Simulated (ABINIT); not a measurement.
# AgCl (Fm-3m): G0W0 with and without spin-orbit coupling

Is the spin-orbit change of the gap of AgCl (Fm-3m) the same in DFT and in GW?

Method: PBE and many-body steps on it, plane waves, in ABINIT 10.8.3.

**1. Starting point**

The structure is cubic, space group Fm-3m (No. 225). Conventional cell: a = 5.597 Å, b = 5.597 Å, c = 5.597 Å, α = 90.00°, β = 90.00°, γ = 90.00°. Nearest to Ag lie 6 Cl at 2.80 Å. Nearest to Cl lie 6 Ag at 2.80 Å. Farther neighbours and most contacts between anions are not listed.

 The runs that relaxed it are not among those shown.

**2. Empty states on the mesh, 4×4×4 mesh, 105 bands**

This step: ABINIT 10.8.3; DFT, PBE, plane waves, norm-conserving pseudopotentials.

The sums over transitions need many empty states on a uniform mesh; this step solves for them.

run.abi reads:

```
acell 3*1.0 Angstrom
rprim 
  0.000000000000 2.798500000000 2.798500000000
  2.798500000000 0.000000000000 2.798500000000
  2.798500000000 2.798500000000 0.000000000000
ntypat 2
znucl 47 17
natom 2
typat 1 2
xred 
  0.000000000000 0.000000000000 0.000000000000
  0.500000000000 0.500000000000 0.500000000000
pp_dirpath "pseudos"
pseudos "Ag.upf, Cl.upf"
ecut 37
ngkpt 4 4 4
nshiftk 1
shiftk 0 0 0
kptopt 1
chksymbreak 0
irdden 1
istwfk *1
nband 105
prtvol 0
optdriver 6
gwr_task "HDIAGO"
paral_kgb 0
occopt 1
indata_prefix "in"
outdata_prefix "out"
tmpdata_prefix "tmp"
```

Started as:

```sh
$ OMP_NUM_THREADS=1 mpirun -n 8 abinit run.abi > log
```

Numbers of over 12 decimals in the logs are rounded to 6 here.

What it wrote:

```text
.Version 10.8.3 of ABINIT. v10.8.2 released Aug 2026.

 Symmetries : space group Fm -3 m (#225); Bravais cF (face-center cubic)
[... echo of the input left out ...]
== DATASET  1 ==================================================================
-   mpi_nproc: 8, omp_nthreads: 1 (-1 if OMP is not activated)

--- !DatasetInfo
iteration_state: {dtset: 1, }
dimensions: {natom: 2, nkpt: 8, mband: 105, nsppol: 1, nspinor: 1, nspden: 1, mpw: 3218, }
cutoff_energies: {ecut:  37.0, pawecutdg:  -1.0, }
[...]
Indirect band gap semiconductor
 Fundamental gap:     0.921 (eV)
   VBM:     4.308 (eV) at k: [ 5.0000E-01,  0.0000E+00,  0.0000E+00]
   CBM:     5.229 (eV) at k: [ 0.0000E+00,  0.0000E+00,  0.0000E+00]
 Direct gap:         3.124 (eV) at k: [ 0.0000E+00,  0.0000E+00,  0.0000E+00]

== END DATASET(S) ==============================================================
================================================================================

 -outvars: echo values of variables after computation  --------
           etotal      0.0000000000E+00
            nband         105
             nkpt           8
          spgroup         225
 [... the other variables as echoed above ...]

 Calculation completed.
```

Run time: 14 s. Hardware: 8 MPI ranks of AMD EPYC 9R45, shared host; peak memory 4.8 GiB.

This step gave:

- gap: 0.9214 eV
- k of the valence top: 0.5, 0, 0
- k of the conduction bottom: 0, 0, 0
- least direct gap: 3.124 eV
- k points computed: 8
- lowest point of the top converged band, above the valence top: 81.0613 eV

On this mesh the gap is 0.921 eV.

The density comes from a self-consistent run that is not shown.

**3. Screening, 4×4×4 mesh, 97 bands, screening to 149.7 eV**

The RPA dielectric matrix is built and inverted for each q.

This step: RPA screening on PBE, plane waves, norm-conserving pseudopotentials.

Edit run.abi of step 2 so:

```diff
@@ -20,10 +20,11 @@
 chksymbreak 0
-irdden 1
 istwfk *1
-nband 105
-prtvol 0
-optdriver 6
-gwr_task "HDIAGO"
-paral_kgb 0
 occopt 1
+irdwfk 1
+optdriver 3
+nband 97
+ecuteps 5.5
+inclvkb 0
+awtr 1
+symchi 1
 indata_prefix "in"
```

What it wrote:

```text
.Version 10.8.3 of ABINIT. v10.8.2 released Aug 2026.

 Symmetries : space group Fm -3 m (#225); Bravais cF (face-center cubic)
[... echo of the input left out ...]
== DATASET  1 ==================================================================
-   mpi_nproc: 8, omp_nthreads: 1 (-1 if OMP is not activated)

--- !DatasetInfo
iteration_state: {dtset: 1, }
dimensions: {natom: 2, nkpt: 8, mband: 97, nsppol: 1, nspinor: 1, nspden: 1, mpw: 3218, }
cutoff_energies: {ecut:  37.0, pawecutdg:  -1.0, }
electrons: {nelect:   2.60000000E+01, charge:   0.00000000E+00, occopt:   1.00000000E+00, tsmear:   1.00000000E-02, }

 SCREENING: Calculation of the susceptibility and dielectric matrices

 Based on a program developped by R.W. Godby, V. Olevano, G. Onida, and L. Reining.
 Incorporated in ABINIT by V. Olevano, G.-M. Rignanese, and M. Torrent.
.Using double precision arithmetic ; gwpc =  8

[... cell and pseudopotentials left out ...]
--------------------------------------------------------------------------------

 ==== K-mesh for the wavefunctions ====
 Number of points in the irreducible wedge :     8
[... list of points left out ...]
 Together with 48 symmetry operations and time-reversal symmetry
 yields    64 points in the full Brillouin Zone.

 ==== Q-mesh for the screening function ====
 Number of points in the irreducible wedge :     8
[... list of points left out ...]
 Together with 48 symmetry operations and time-reversal symmetry
 yields    64 points in the full Brillouin Zone.

 setmesh: FFT mesh size selected  =    27x   27x   27
          total number of points  =        19683

 vcoul_init : cutoff-mode = AUXILIARY_FUNCTION
 q-points for optical limit:   1
     1)      0.000010    0.000020    0.000030

- screening: taking advantage of time-reversal symmetry
- Maximum band index for partially occupied states nbvw = 13
- Remaining bands to be divided among processors   nbcw = 84
- Number of bands treated by each node ~10

 Number of electrons calculated from density =   26.0000; Expected =   26.0000
 average of density, n =  0.087896
 r_s =    1.3952
 omega_plasma =   28.5984 [eV]

 calculating chi0 at frequencies [eV] :
  1    0.000000E+00    0.000000E+00
  2    0.000000E+00    2.859835E+01

--------------------------------------------------------------------------------
  q-point number  1        q = ( 0.000000, 0.000000, 0.000000) [r.l.u.]
--------------------------------------------------------------------------------
[... chi0 elements left out ...]
 For q-point:  0.000010 0.000020 0.000030
  dielectric constant =   5.8944
  dielectric constant without local fields =   6.4806

  Average fulfillment of the sum rule on Im[epsilon] for q-point    1 :     62.49  [%]
[... wings left out ...]
  q-point number  2        q = ( 0.250000, 0.000000, 0.000000) [r.l.u.]
--------------------------------------------------------------------------------
[... chi0 elements left out ...]
  Average fulfillment of the sum rule on Im[epsilon] for q-point    2 :     75.78  [%]

 [... 6 further q-points ...]
```

Run time: 7.1 s. Hardware: 8 MPI ranks; peak memory 1.2 GiB; 55 s of CPU time.

This step gave:

```yaml
eps_infinity_with_local_fields_on_this_mesh_along_the_program_s_q_direction: 5.894
the_same_without_local_fields: 6.481
plasma_frequency: 28.60 eV
plane_waves_in_the_screening_matrix: 169
```

Local fields lower ε∞ by 9 %. On a Γ-centred mesh this coarse the value itself is usually too large, while a short band sum pulls it down.

**4. Scalar-relativistic**

The self-energy is evaluated for the states that the input lists, and the levels follow from it, in one-shot runs by the linearised quasiparticle equation.

This step: G0W0 on PBE, plane waves, norm-conserving pseudopotentials.

Edit run.abi of step 3 so:

```diff
@@ -23,8 +23,17 @@
 irdwfk 1
-optdriver 3
+optdriver 4
 nband 97
+gwcalctyp 0
+ecutsigx 37
+symsigma 1
+nkptgw 2
+kptgw 
+  0.5000000000 0.0000000000 0.0000000000
+  0.0000000000 0.0000000000 0.0000000000
+bdgw 
+  12 15
+  11 17
 ecuteps 5.5
-inclvkb 0
-awtr 1
-symchi 1
+irdscr 1
+ppmodel 1
 indata_prefix "in"
```

What it wrote:

```text
.Version 10.8.3 of ABINIT. v10.8.2 released Aug 2026.

 Symmetries : space group Fm -3 m (#225); Bravais cF (face-center cubic)
[... echo of the input left out ...]
== DATASET  1 ==================================================================
-   mpi_nproc: 8, omp_nthreads: 1 (-1 if OMP is not activated)

--- !DatasetInfo
iteration_state: {dtset: 1, }
dimensions: {natom: 2, nkpt: 8, mband: 97, nsppol: 1, nspinor: 1, nspden: 1, mpw: 3218, }
cutoff_energies: {ecut:  37.0, pawecutdg:  -1.0, }
electrons: {nelect:   2.60000000E+01, charge:   0.00000000E+00, occopt:   1.00000000E+00, tsmear:   1.00000000E-02, }

 SIGMA: Calculation of the GW corrections

 Based on a program developped by R.W. Godby, V. Olevano, G. Onida, and L. Reining.
 Incorporated in ABINIT by V. Olevano, G.-M. Rignanese, and M. Torrent.
.Using double precision arithmetic ; gwpc =  8

[... cell and pseudopotentials left out ...]
--------------------------------------------------------------------------------

 ==== K-mesh for the wavefunctions ====
 Number of points in the irreducible wedge :     8
[... list of points left out ...]
 Together with 48 symmetry operations and time-reversal symmetry
 yields    64 points in the full Brillouin Zone.

 ==== Q-mesh for screening function ====
 Number of points in the irreducible wedge :     8
[... list of points left out ...]
 Together with 48 symmetry operations and time-reversal symmetry
 yields    64 points in the full Brillouin Zone.

 vcoul_init : cutoff-mode = AUXILIARY_FUNCTION
 q-points for optical limit:   1
     1)      0.000010    0.000020    0.000030
 setmesh: FFT mesh size selected  =    45x   45x   45
          total number of points  =        91125

 Number of electrons calculated from density =   26.0000; Expected =   26.0000
 average of density, n =  0.087896
 r_s =    1.3952
 omega_plasma =   28.5984 [eV]

 === KS Band Gaps ===
  >>>> For spin  1
   Minimum direct gap =   3.1244 [eV], located at k-point      :   0.0000  0.0000  0.0000
   Fundamental gap    =   0.9214 [eV], Top of valence bands at :   0.5000  0.0000  0.0000
                                       Bottom of conduction at :   0.0000  0.0000  0.0000
 SIGMA fundamental parameters:
 PLASMON POLE MODEL  1
 number of plane-waves for SigmaX                 3143
 number of plane-waves for SigmaC and W            169
 number of plane-waves for wavefunctions          3143
 number of bands                                    97
 number of independent spin polarizations            1
 number of spinorial components                      1
 number of k-points in IBZ                           8
 number of q-points in IBZ                           8
 number of symmetry operations                      48
 number of k-points in BZ                           64
 number of q-points in BZ                           64
 number of frequencies for dSigma/dE                 9
 frequency step for dSigma/dE [eV]                0.25
 number of omega for Sigma on real axis              0
 max omega for Sigma on real axis  [eV]           0.00
 zcut for avoiding poles [eV]                     0.10

 EPSILON^-1 parameters (SCR file):
 dimension of the eps^-1 matrix on file            169
 dimension of the eps^-1 matrix used               169
 number of plane-waves for wavefunctions          3143
 number of bands                                    97
 number of q-points in IBZ                           8
 number of frequencies                               2
 number of real frequencies                          1
 number of imag frequencies                          1

 matrix elements of self-energy operator (all in [eV])

 Perturbative Calculation

--- !SelfEnergy_ee
iteration_state: {dtset: 1, }
kpoint     : [   0.500,    0.000,    0.000, ]
spin       : 1
KS_gap     :    4.314
QP_gap     :    5.329
Delta_QP_KS:    1.015
data: !SigmaeeData |
     Band     E0 <VxcDFT>   SigX SigC(E0)      Z dSigC/dE  Sig(E)    E-E0       E
       12   4.308 -21.440 -26.390   3.939   0.798  -0.252 -22.248  -0.808   3.499
       13   4.308 -21.440 -26.390   3.939   0.798  -0.252 -22.248  -0.808   3.499
       14   8.621  -8.962  -4.759  -3.956   0.838  -0.194  -8.754   0.207   8.829
       15  10.699 -13.608  -7.669  -4.910   0.805  -0.242 -12.780   0.829  11.528

--- !SelfEnergy_ee
iteration_state: {dtset: 1, }
kpoint     : [   0.000,    0.000,    0.000, ]
spin       : 1
KS_gap     :    3.124
QP_gap     :    4.493
Delta_QP_KS:    1.368
data: !SigmaeeData |
     Band     E0 <VxcDFT>   SigX SigC(E0)      Z dSigC/dE  Sig(E)    E-E0       E
       11   2.105 -14.486 -18.706   2.930   0.791  -0.264 -15.506  -1.020   1.084
       12   2.105 -14.486 -18.706   2.930   0.791  -0.264 -15.506  -1.020   1.084
       13   2.105 -14.486 -18.706   2.930   0.791  -0.264 -15.506  -1.020   1.084
       14   5.229 -10.710  -6.457  -3.834   0.831  -0.203 -10.362   0.348   5.577
       15  15.026 -12.071  -6.770  -4.380   0.823  -0.216 -11.313   0.757  15.783
       16  15.026 -12.071  -6.770  -4.380   0.823  -0.216 -11.313   0.757  15.783
       17  15.026 -12.071  -6.770  -4.380   0.823  -0.216 -11.313   0.757  15.783

== END DATASET(S) ==============================================================
================================================================================

 -outvars: echo values of variables after computation  --------
           etotal      0.0000000000E+00
            nband          97
             nkpt           8
          spgroup         225
 [... the other variables as echoed above ...]

 Calculation completed.
```

Wall time 3.9 s (8 MPI ranks); peak memory 1.4 GiB.

This step gave:

```yaml
g0w0_gap_on_the_points_computed: 2.078 eV
starting_gap_on_the_mesh: 0.9214 eV
k_of_the_valence_top: 0.5, 0, 0
k_of_the_conduction_bottom: 0, 0, 0
z_at_the_valence_top: 0.798
z_at_the_conduction_bottom: 0.831
least_direct_g0w0_gap_on_the_computed_points: 4.493 eV
```

The gap on the mesh goes from 0.92 eV to 2.08 eV, a correction of +1.16 eV.

**5. Empty states on the mesh, 4×4×4 mesh, 212 bands**

This step: DFT, PBE with spin-orbit coupling, plane waves, norm-conserving pseudopotentials.

Edit run.abi of step 4 so:

```diff
@@ -15,2 +15,3 @@
 ecut 37
+nspinor 2
 ngkpt 4 4 4
@@ -20,20 +21,10 @@
 chksymbreak 0
+iscf -2
+irdden 1
 istwfk *1
-occopt 1
-irdwfk 1
-optdriver 4
-nband 97
-gwcalctyp 0
-ecutsigx 37
-symsigma 1
-nkptgw 2
-kptgw 
-  0.5000000000 0.0000000000 0.0000000000
-  0.0000000000 0.0000000000 0.0000000000
-bdgw 
-  12 15
-  11 17
-ecuteps 5.5
-irdscr 1
-ppmodel 1
+nband 212
+nbdbuf 18
+tolwfr 1e-09
+nstep 60
+prtvol 0
 indata_prefix "in"
```

What it wrote:

```text
.Version 10.8.3 of ABINIT. v10.8.2 released Aug 2026.

 Symmetries : space group Fm -3 m (#225); Bravais cF (face-center cubic)
[... echo of the input left out ...]
== DATASET  1 ==================================================================
-   mpi_nproc: 8, omp_nthreads: 1 (-1 if OMP is not activated)

--- !DatasetInfo
iteration_state: {dtset: 1, }
dimensions: {natom: 2, nkpt: 8, mband: 212, nsppol: 1, nspinor: 2, nspden: 1, mpw: 3218, }
cutoff_energies: {ecut:  37.0, pawecutdg:  -1.0, }
[...]
3.27427    3.27427    3.28132    3.28132    3.28132    3.28132    3.28132    3.28132
   3.29290    3.29290    3.29296    3.29296    3.29296    3.29296    3.34881    3.34897
   3.34934    3.34963    3.34970    3.34970
 prteigrs : prtvol=0 or 1, do not print more k-points.

== END DATASET(S) ==============================================================
================================================================================

 -outvars: echo values of variables after computation  --------
            nband         212
             nkpt           8
          spgroup         225
 [... the other variables as echoed above ...]

 Calculation completed.
```

Wall time 70 s (8 MPI ranks); peak memory 0.9 GiB; 9.3 min of CPU time.

Numbers from this step:

```
gap                                                           : 0.8800 eV
k of the valence top                                          : 0.5, 0, 0
k of the conduction bottom                                    : 0, 0, 0
least direct gap                                              : 3.021 eV
k points computed                                             : 8
lowest point of the top converged band, above the valence top : 81.0146 eV
```

On this mesh the gap is 0.880 eV.

The density comes from a self-consistent run that is not shown, made with spin-orbit coupling and fully relativistic files.

**6. Screening, 4×4×4 mesh, 194 bands, screening to 149.7 eV**

This step: RPA screening on PBE with spin-orbit coupling, plane waves, norm-conserving pseudopotentials.

Edit run.abi of step 5 so:

```diff
@@ -21,10 +21,11 @@
 chksymbreak 0
-iscf -2
-irdden 1
 istwfk *1
-nband 212
-nbdbuf 18
-tolwfr 1e-09
-nstep 60
-prtvol 0
+occopt 1
+irdwfk 1
+optdriver 3
+nband 194
+ecuteps 5.5
+inclvkb 0
+awtr 1
+symchi 1
 indata_prefix "in"
```

What it wrote:

```text
.Version 10.8.3 of ABINIT. v10.8.2 released Aug 2026.

 Symmetries : space group Fm -3 m (#225); Bravais cF (face-center cubic)
[... echo of the input left out ...]
== DATASET  1 ==================================================================
-   mpi_nproc: 8, omp_nthreads: 1 (-1 if OMP is not activated)

--- !DatasetInfo
iteration_state: {dtset: 1, }
dimensions: {natom: 2, nkpt: 8, mband: 194, nsppol: 1, nspinor: 2, nspden: 1, mpw: 3218, }
cutoff_energies: {ecut:  37.0, pawecutdg:  -1.0, }
electrons: {nelect:   2.60000000E+01, charge:   0.00000000E+00, occopt:   1.00000000E+00, tsmear:   1.00000000E-02, }

 SCREENING: Calculation of the susceptibility and dielectric matrices

 Based on a program developped by R.W. Godby, V. Olevano, G. Onida, and L. Reining.
 Incorporated in ABINIT by V. Olevano, G.-M. Rignanese, and M. Torrent.
.Using double precision arithmetic ; gwpc =  8

[... cell and pseudopotentials left out ...]
--------------------------------------------------------------------------------

 ==== K-mesh for the wavefunctions ====
 Number of points in the irreducible wedge :     8
[... list of points left out ...]
 Together with 48 symmetry operations and time-reversal symmetry
 yields    64 points in the full Brillouin Zone.

 ==== Q-mesh for the screening function ====
 Number of points in the irreducible wedge :     8
[... list of points left out ...]
 Together with 48 symmetry operations and time-reversal symmetry
 yields    64 points in the full Brillouin Zone.

 setmesh: FFT mesh size selected  =    27x   27x   27
          total number of points  =        19683

 vcoul_init : cutoff-mode = AUXILIARY_FUNCTION
 q-points for optical limit:   1
     1)      0.000010    0.000020    0.000030

- screening: taking advantage of time-reversal symmetry
- Maximum band index for partially occupied states nbvw = 26
- Remaining bands to be divided among processors   nbcw = 168
- Number of bands treated by each node ~21

 Number of electrons calculated from density =   26.0000; Expected =   26.0000
 average of density, n =  0.087896
 r_s =    1.3952
 omega_plasma =   28.5984 [eV]

 calculating chi0 at frequencies [eV] :
  1    0.000000E+00    0.000000E+00
  2    0.000000E+00    2.859835E+01

--------------------------------------------------------------------------------
  q-point number  1        q = ( 0.000000, 0.000000, 0.000000) [r.l.u.]
--------------------------------------------------------------------------------
[... chi0 elements left out ...]
 For q-point:  0.000010 0.000020 0.000030
  dielectric constant =   5.9146
  dielectric constant without local fields =   6.5010

  Average fulfillment of the sum rule on Im[epsilon] for q-point    1 :     62.53  [%]
[... wings left out ...]
  q-point number  2        q = ( 0.250000, 0.000000, 0.000000) [r.l.u.]
--------------------------------------------------------------------------------
[... chi0 elements left out ...]
  Average fulfillment of the sum rule on Im[epsilon] for q-point    2 :     76.03  [%]

 [... 6 further q-points ...]
```

Wall time 50 s (8 MPI ranks); peak memory 2.8 GiB; 6.6 min of CPU time.

This step gave:

```
ε∞ with local fields, on this mesh, along the program's q direction : 5.915
the same without local fields                                       : 6.501
plasma frequency                                                    : 28.60 eV
plane waves in the screening matrix                                 : 169
```

(Part 1 of 2 ends here.)

[Paths, hosts, dates, memory and timing lines, banners, echoed tables and standing remarks are left out of the program output.]

[Logs are printed without paths, hosts, clocks, repeated set-up lines and the standing remarks that a program may print on its own settings, such as how far it seeks lower states.]

[Runs of the session that timed out or met a known fault of the program may be left out.]

[Hosts, paths, dates, database ids (printed as entryN), source tags and the programs' standing remarks are cut or masked in the printed files.]

[G0W0 gaps are taken among the corrected bands and points alone; a level outside them can change the order at an edge.]

[Where the unnamed code stands beside ABINIT at settings called matched, ABINIT's density can come from a denser mesh and the files from another edition; pairs whose starting gaps differed by over 0.03 eV were left out, so agreement reads better than it is.]
